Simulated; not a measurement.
# Na_K (0) in a 64-atom cell of KBr (Fm-3m)

How does the lattice of KBr (Fm-3m) respond to Na_K at charge 0, and which states lie at the filling edge? The model is a cell of 64 host atoms with 1 K taken out and 1 Na put in.

Main program and level: unnamed code; plane-wave PAW DFT, PBE; relaxation and single points of a defect supercell.

**1. The starting structure**

The cell holds 64 atoms: 31 K, 32 Br and 1 Na. Its edges and angles: a = 13.402 Å, b = 13.402 Å, c = 13.402 Å, α = 90.0°, β = 90.0°, γ = 90.0°. It derives from KBr (space group Fm-3m). Nearest the centre at fractional (0.500, 0.500, 0.500): Na57 at 0.00 Å, Br63 at 3.35 Å, Br62 at 3.35 Å, Br61 at 3.35 Å, Br31 at 3.35 Å, Br46 at 3.35 Å, Br53 at 3.35 Å, K28 at 4.74 Å.

Structure file:

```xyz
64
Lattice="13.4017 0.0000 0.0000 0.0000 13.4017 0.0000 0.0000 0.0000 13.4017" Properties=species:S:1:pos:R:3 pbc="T T T"
K     0.0000    0.0000    0.0000
K     0.0000    3.3504    3.3504
K     3.3504    0.0000    3.3504
K     3.3504    3.3504    0.0000
Br    0.0000    0.0000    3.3504
Br    0.0000    3.3504    0.0000
Br    3.3504    0.0000    0.0000
Br    3.3504    3.3504    3.3504
K     0.0000    0.0000    6.7009
K     0.0000    3.3504   10.0513
K     3.3504    0.0000   10.0513
K     3.3504    3.3504    6.7009
Br    0.0000    0.0000   10.0513
Br    0.0000    3.3504    6.7009
Br    3.3504    0.0000    6.7009
Br    3.3504    3.3504   10.0513
K     0.0000    6.7009    0.0000
K     0.0000   10.0513    3.3504
K     3.3504    6.7009    3.3504
K     3.3504   10.0513    0.0000
Br    0.0000    6.7009    3.3504
Br    0.0000   10.0513    0.0000
Br    3.3504    6.7009    0.0000
Br    3.3504   10.0513    3.3504
K     0.0000    6.7009    6.7009
K     0.0000   10.0513   10.0513
K     3.3504    6.7009   10.0513
K     3.3504   10.0513    6.7009
Br    0.0000    6.7009   10.0513
Br    0.0000   10.0513    6.7009
Br    3.3504    6.7009    6.7009
Br    3.3504   10.0513   10.0513
K     6.7009    0.0000    0.0000
K     6.7009    3.3504    3.3504
K    10.0513    0.0000    3.3504
K    10.0513    3.3504    0.0000
Br    6.7009    0.0000    3.3504
Br    6.7009    3.3504    0.0000
Br   10.0513    0.0000    0.0000
Br   10.0513    3.3504    3.3504
K     6.7009    0.0000    6.7009
K     6.7009    3.3504   10.0513
K    10.0513    0.0000   10.0513
K    10.0513    3.3504    6.7009
Br    6.7009    0.0000   10.0513
Br    6.7009    3.3504    6.7009
Br   10.0513    0.0000    6.7009
Br   10.0513    3.3504   10.0513
K     6.7009    6.7009    0.0000
K     6.7009   10.0513    3.3504
K    10.0513    6.7009    3.3504
K    10.0513   10.0513    0.0000
Br    6.7009    6.7009    3.3504
Br    6.7009   10.0513    0.0000
Br   10.0513    6.7009    0.0000
Br   10.0513   10.0513    3.3504
Na    6.7009    6.7009    6.7009
K     6.7009   10.0513   10.0513
K    10.0513    6.7009   10.0513
K    10.0513   10.0513    6.7009
Br    6.7009    6.7009   10.0513
Br    6.7009   10.0513    6.7009
Br   10.0513    6.7009    6.7009
Br   10.0513   10.0513   10.0513
```

The host's dielectric constants go in as inputs: 2.50 for the electrons alone, 5.66 with the ions, from a response run on this crystal (DFPT, PBE) at that run's own cell.

The cell's shortest repeat is 13.4 Å.

**2. Relaxing the atoms, PBE**

Each atom starts 0.03 Å or so off its site in a random direction: a symmetric start keeps its symmetry, and would miss off-centre moves and Jahn–Teller distortions. Forces are taken at the zone centre alone.

Input file q0.relax_smeared/input.yaml:

```yaml
crystal:
  lattice:
    - [6.70085131, 0.0, 0.0]
    - [0.0, 6.70085131, 0.0]
    - [0.0, 0.0, 6.70085131]
  atoms:
    - { symbol: K, position: [0.0, 0.0, 0.0] }
    - { symbol: K, position: [0.0, 0.5, 0.5] }
    - { symbol: K, position: [0.5, 0.0, 0.5] }
    - { symbol: K, position: [0.5, 0.5, 0.0] }
    - { symbol: Br, position: [0.0, 0.0, 0.5] }
    - { symbol: Br, position: [0.0, 0.5, 0.0] }
    - { symbol: Br, position: [0.5, 0.0, 0.0] }
    - { symbol: Br, position: [0.5, 0.5, 0.5] }
  supercell: [2, 2, 2]
  defects: [{ substitution: { at: 56, symbol: Na } }]
basis:
  ecutwfc: 420
  xc_grid: 2
hamiltonian:
  xc: pbe
  pseudopotentials: { kind: paw, paw: { folder: soft_1 } }
kpoints:
  mp_grid: { grid: [1, 1, 1] }
scf:
  occupations: { method: fermi_dirac, width: 0.01 }
  max_iter: 100
output:
  forces: true
  charged_corrections: { epsilon: 2.5, static_epsilon: 5.66 }
relax:
  f_tol: 0.008
  max_steps: 80
  random_displacement: { amplitude: 0.03, seed: 5 }
checkpoint:
  write: "../q0.relax_smeared.run"
  compress: false
  write_wavefunctions: true
  write_every: 100000
```

Launch:

```console
> dft run input.yaml --threads 4 --pin off --max-ram 7536MiB --backend cpu --events-out ev --progress --plain --runs-dir out
```

Numbers of over 12 decimals in the logs are rounded to 6 here.

The program printed:

```text
[... repeated set-up lines and file paths are left out, and long positions are rounded to six places ...]
Engine: dft, aarch64-unknown-linux-gnu
Pseudopotentials: kind: paw
Pseudopotential: K, paw, valence charge 9, recommended cutoff 420 eV (normal), soft_1/K.paw
Pseudopotential: Br, paw, valence charge 7, recommended cutoff 420 eV (normal), soft_1/Br.paw
Pseudopotential: Na, paw, valence charge 9, recommended cutoff 420 eV (normal), soft_1/Na.paw
Functional definition: PBE
  parameter kappa = 0.804
  parameter beta = 0.066725
  exchange = pbe_x(kappa = kappa, mu = beta*pi^2/3)
  correlation = pbe_c(beta = beta)
Crystal: 64 atoms, lattice volume = 2407.021 Å³
Basis set: ecut = 420 eV, 47089 PW (Γ), exchange–correlation on 180×180×180 points (8 copies of the dense FFT grid, shifted against one another)
Bands: 320, of which v1, the nominal top of the filled ones, is band 256 counted from 1 (255 counted from 0)
Symmetry: 1 space group operations
k-points: 1
Non-local potential: K, projectors of the file, l = 0: 3, l = 1: 2, l = 2: 2
Non-local potential: Br, projectors of the file, l = 0: 2, l = 1: 2, l = 2: 2
Non-local potential: Na, projectors of the file, l = 0: 3, l = 1: 2, l = 2: 1
PAW form: soft (Blöchl's): semilocal exchange-correlation on the pseudo side does not see the compensation charge
PAW one-centre angular grid: K, 110 points (default); XC on 64 Gauss nodes
PAW one-centre angular grid: Br, 110 points (default); XC on 64 Gauss nodes
PAW one-centre angular grid: Na, 110 points (default); XC on 64 Gauss nodes
Initial density: superposition of atomic densities (chi_scale 0.1, normalization cell, long waves kept (reshape's long-wave potential 0.05 eV rms))
Initial wavefunctions: pseudopotential atomic-orbital guess
Functional: x = pbe(κ = 0.804, μ = 0.219515), c = pbe(β = 0.066725)
SCF iter   1: F=—  HF=-138353.618022 eV  |F-HF|=—  |Δ(HF+E_count)|=         —  Δρ=3.54e-2  dr2=4.90e1  ethr=3.10e-3  ⟨swp⟩=7.0  Hψ=1327  notcnv=0  defer=10
preconditioner: auto → Resta (q_TF=auto, 2.108 Å⁻¹)  ε∞=2.3  [insulator: Δε(μ)=3.182 eV  Ē_g=13.793 eV  σ=0.010 eV  W_gap=1.00  n_scr=388 (ndim 8)  ℏωp=15.9 eV  f_vac=0.000  D(μ)=0.00/eV (n_scr^D=0)  ε∞_Penn≈2.3]
SCF iter   2: F=—  HF=-138334.416246 eV  |F-HF|=—  |Δ(HF+E_count)|=    1.92e1  Δρ=1.10e-2  dr2=6.14e0  ethr=3.10e-3  ⟨swp⟩=3.0  Hψ=637  notcnv=0  defer=57
SCF iter   3: F=—  HF=-138332.195097 eV  |F-HF|=—  |Δ(HF+E_count)|=    2.22e0  Δρ=4.34e-3  dr2=6.12e-1  ethr=1.20e-3  ⟨swp⟩=3.0  Hψ=526  notcnv=0  defer=57
SCF iter   4: F=—  HF=-138332.321525 eV  |F-HF|=—  |Δ(HF+E_count)|=   1.26e-1  Δρ=7.39e-4  dr2=2.83e-2  ethr=1.19e-4  ⟨swp⟩=3.0  Hψ=370  notcnv=0  defer=57
SCF iter   5: F=—  HF=-138332.342889 eV  |F-HF|=—  |Δ(HF+E_count)|=   2.14e-2  Δρ=2.70e-4  dr2=2.32e-3  ethr=5.53e-6  ⟨swp⟩=3.0  Hψ=497  notcnv=0  defer=57
SCF iter   6: F=—  HF=-138332.348397 eV  |F-HF|=—  |Δ(HF+E_count)|=   5.51e-3  Δρ=5.74e-5  dr2=7.05e-5  ethr=4.53e-7  ⟨swp⟩=2.0  Hψ=494  notcnv=0  defer=57
SCF iter   7: F=—  HF=-138332.349042 eV  |F-HF|=—  |Δ(HF+E_count)|=   6.45e-4  Δρ=1.83e-5  dr2=9.40e-6  ethr=1.38e-8  ⟨swp⟩=2.0  Hψ=582  notcnv=0  defer=57
SCF iter   8: F=-138332.349056 eV  HF=-138332.349054 eV  |F-HF|=1.20e-6  |Δ(HF+E_count)|=   1.26e-5  Δρ=3.47e-6  dr2=3.06e-7  ethr=3.13e-10  ⟨swp⟩=4.0  Hψ=1057  notcnv=0
SCF 1 converged in 8 iterations: F = -138332.349056 eV  dr2 = 3.06e-7
  greatest PAW one-centre occupation: 0.999 electrons in one spin orbital (limit 2), on the Na atom at site 56 (counted from 0), in its partial waves of l = 0
relax step   1: F+E_penalty+E_count = -138332.34905561 eV  Δ(F+E_penalty+E_count) = +0.000e0 eV  max|allowed force component| = 2.187e-1 eV/Å  Δτ_max = 0.0000 Å  (8 SCF iters, dr2 threshold 1.60e-6 eV, accepted)
[... the SCF cycles and remarks between the steps are left out from here to the last step ...]
relax step   2: F+E_penalty+E_count = -138332.43200668 eV  Δ(F+E_penalty+E_count) = -8.295e-2 eV  max|allowed force component| = 1.090e-1 eV/Å  Δτ_max = 0.0735 Å  (5 SCF iters, dr2 threshold 2.99e-6 eV, accepted)
relax step   3: F+E_penalty+E_count = -138332.46571343 eV  Δ(F+E_penalty+E_count) = -3.371e-2 eV  max|allowed force component| = 2.932e-2 eV/Å  Δτ_max = 0.0683 Å  (5 SCF iters, dr2 threshold 7.43e-7 eV, accepted)
SCF iter   1: F=—  HF=-138332.468280 eV  |F-HF|=—  |Δ(HF+E_count)|=         —  Δρ=2.66e-4  dr2=2.01e-3  ethr=4.61e-6  ⟨swp⟩=6.0  Hψ=838  notcnv=0  defer=57
SCF iter   2: F=—  HF=-138332.467764 eV  |F-HF|=—  |Δ(HF+E_count)|=   5.16e-4  Δρ=1.06e-4  dr2=2.77e-4  ethr=3.92e-7  ⟨swp⟩=2.0  Hψ=557  notcnv=0  defer=57
SCF iter   3: F=—  HF=-138332.467709 eV  |F-HF|=—  |Δ(HF+E_count)|=   5.49e-5  Δρ=2.94e-5  dr2=2.54e-5  ethr=5.40e-8  ⟨swp⟩=2.0  Hψ=481  notcnv=0  defer=57
SCF iter   4: F=—  HF=-138332.467960 eV  |F-HF|=—  |Δ(HF+E_count)|=   2.51e-4  Δρ=7.22e-6  dr2=9.20e-7  ethr=4.96e-9  ⟨swp⟩=2.0  Hψ=521  notcnv=0  defer=57
SCF iter   5: F=—  HF=-138332.467963 eV  |F-HF|=—  |Δ(HF+E_count)|=   2.41e-6  Δρ=1.97e-6  dr2=9.51e-8  ethr=1.80e-10  ⟨swp⟩=2.0  Hψ=519  notcnv=0  defer=57
SCF iter   6: F=-138332.467963 eV  HF=-138332.467963 eV  |F-HF|=5.09e-9  |Δ(HF+E_count)|=   9.85e-8  Δρ=4.34e-7  dr2=3.60e-9  ethr=1.25e-11  ⟨swp⟩=4.0  Hψ=1019  notcnv=0
SCF 4 converged in 6 iterations: F = -138332.467963 eV  dr2 = 3.60e-9
relax step   4: F+E_penalty+E_count = -138332.46796261 eV  Δ(F+E_penalty+E_count) = -2.249e-3 eV  max|allowed force component| = 1.888e-3 eV/Å  Δτ_max = 0.0246 Å  (6 SCF iters, accepted)
NSCF: frozen V_eff on 1 k-points
the band table was solved once a step of the walk had ended and its energy, with any forces and stress, was formed, with the checks that follow a solve (1381 applications of the Hamiltonian). They found nothing against the state; [...]
SCF converged after 6 iterations
Free energy (F): -138332.467963 eV
Harris-Foulkes:  -138332.467963 eV  (|F-HF|=5.09e-9)
Internal energy: -138332.467963 eV  (E = F + TS)
E sigma→0 (E₀):  -138332.467963 eV
Fermi energy:    2.881549 eV
--- Per-component energies (eV) ---
  E_band       = -4568.594407
  E_kinetic    = 12241.026901
  E_local      = -27838.162106  (includes V_loc(G=0)·N_el)
  E_nonlocal   = 2310.869729
  E_hartree    = 9287.070813
  E_xc         = -10560.257306
  E_vxc        = -8687.608542  (∫ρ·V_xc dr)
  E_paw        = -98570.880054  (= ΣΔE_a)
  E_vpaw       = -1168.862333  (= ΣTr[D̂ρ^β])
  E_aug_tail   = -0.000170  (compensation charges beyond the density's cutoff)
  E_ewald      = -25202.135769
  E_smearing   = -0.000000  (= −TS)
  E_closure    = -0.000000  (closes the sum)
  Σ components = -138332.467963   (vs F -138332.467963, Δ=0.00e0)
--- Forces (eV/Å), atoms counted from 1 ---
  atom   1  K      0.00023372     0.00003992     0.00002193
  atom   2  K     -0.00026751    -0.00011373     0.00000632
  [... 9 atoms left out ...]
  atom  12  K      0.00035127     0.00091264     0.00005794
  [... 18 atoms left out ...]
  atom  31  Br     0.00000543     0.00012297    -0.00016262
  [... 2 atoms left out ...]
  atom  34  K      0.00027132     0.00067805     0.00087724
  [... 7 atoms left out ...]
  atom  42  K      0.00006158     0.00071674    -0.00096409
  [... 3 atoms left out ...]
  atom  46  Br    -0.00021734     0.00036664     0.00010862
  [... 6 atoms left out ...]
  atom  53  Br     0.00023443    -0.00010977     0.00006280
  [... 3 atoms left out ...]
  atom  57  Na     0.00188844     0.00004772     0.00085889
  [... 3 atoms left out ...]
  atom  61  Br     0.00006329     0.00016501    -0.00101063
  atom  62  Br    -0.00009444    -0.00027104    -0.00008844
  atom  63  Br    -0.00170435     0.00000538    -0.00015943
  [... 1 atom left out ...]
  max |Σ_I F_I| component: 7.35e-6 eV/Å
--- Band table (eV) ---
  k-point 0: bands = ["-49.2228", "-27.2586", "-27.2584", "-27.2580", [... 312 left out ...] "8.4194", "8.4195", "8.4884", "8.7398"]
--- Relaxed structure (4 steps of the walk, 4 accepted, 0 SCFs on fresh bases) ---
  F+E_penalty+E_count = -138332.46796261 eV   max|allowed force component| = 1.888e-3 eV/Å
  atoms:
    - { symbol: K, position: [6.933043906665181e-5, 3.923423883507692e-5, -0.000248] }
    - { symbol: K, position: [7.862697447954357e-5, 0.250034, 0.249707] }
    [... 9 atoms left out ...]
    - { symbol: K, position: [0.251670, 0.251528, 0.499732] }
    [... 18 atoms left out ...]
    - { symbol: Br, position: [0.260844, 0.500011, 0.499765] }
    [... 2 atoms left out ...]
    - { symbol: K, position: [0.500051, 0.251552, 0.251308] }
    [... 7 atoms left out ...]
    - { symbol: K, position: [0.500080, 0.251552, 0.748247] }
    [... 3 atoms left out ...]
    - { symbol: Br, position: [0.500109, 0.260723, 0.499764] }
    [... 6 atoms left out ...]
    - { symbol: Br, position: [0.500029, 0.500030, 0.260552] }
    [... 3 atoms left out ...]
    - { symbol: Na, position: [0.499797, 0.499995, 0.499679] }
    [... 3 atoms left out ...]
    - { symbol: Br, position: [0.500066, 0.499987, 0.739165] }
    - { symbol: Br, position: [0.500091, 0.739263, 0.499814] }
    - { symbol: Br, position: [0.739561, 0.499990, 0.499794] }
    [... 1 atom left out ...]
```

Run time: 51 s. Hardware: 4 threads of Arm Neoverse V2, shared host; peak memory 2.4 GiB; 3.2 min of CPU time.

Step by step:

```
step  energy less that of the first step (eV)  largest force component (eV/Å)
   1                                   0.0000                          0.2187
   2                                  -0.0830                          0.1090
   3                                  -0.1167                          0.0293
   4                                  -0.1189                          0.0019
```

The atoms that moved most (Å, from the sites as typed, ahead of the random displacement, the mean shift of all atoms taken out):

```
atom      dx      dy      dz  length
Br53  -0.001   0.000   0.144   0.144
Br31   0.144   0.000   0.000   0.144
Br62   0.000  -0.144   0.001   0.144
Br46   0.000   0.143   0.000   0.143
Br61   0.000   0.000  -0.142   0.142
Br63  -0.141   0.000   0.000   0.141
 K51  -0.021   0.000   0.021   0.030
 K60  -0.020  -0.021   0.001   0.030
```

The largest force component ends at 0.0019 eV/Å, within the tolerance of 0.008 eV/Å. The energy fell by 0.12 eV, counted from the randomly displaced start.

Neighbours of Na57 at the end:

```
atom  distance (Å)
Br31         3.202
Br53         3.205
Br62         3.207
Br46         3.207
Br61         3.210
Br63         3.213
 K12         4.706
 K19         4.706
 K28         4.707
 K27         4.707
 K34         4.708
 K50         4.708
 K42         4.710
 K51         4.710
 K58         4.710
 K60         4.712
```

(Continued in part 2 of 2.)

[Logs are printed without paths, hosts, clocks, repeated set-up lines and the standing remarks that a program may print on its own settings, such as how far it seeks lower states.]

[Hosts, paths, dates, database ids (printed as entryN), source tags and the programs' standing remarks are cut or masked in the printed files.]

[A defect's name tells the site on which it was built; relaxed atoms can leave that site.]

[For some hosts the program warned that the k-mesh of the response run may be too coarse for force constants and the static dielectric constant; such warnings are not shown here.]
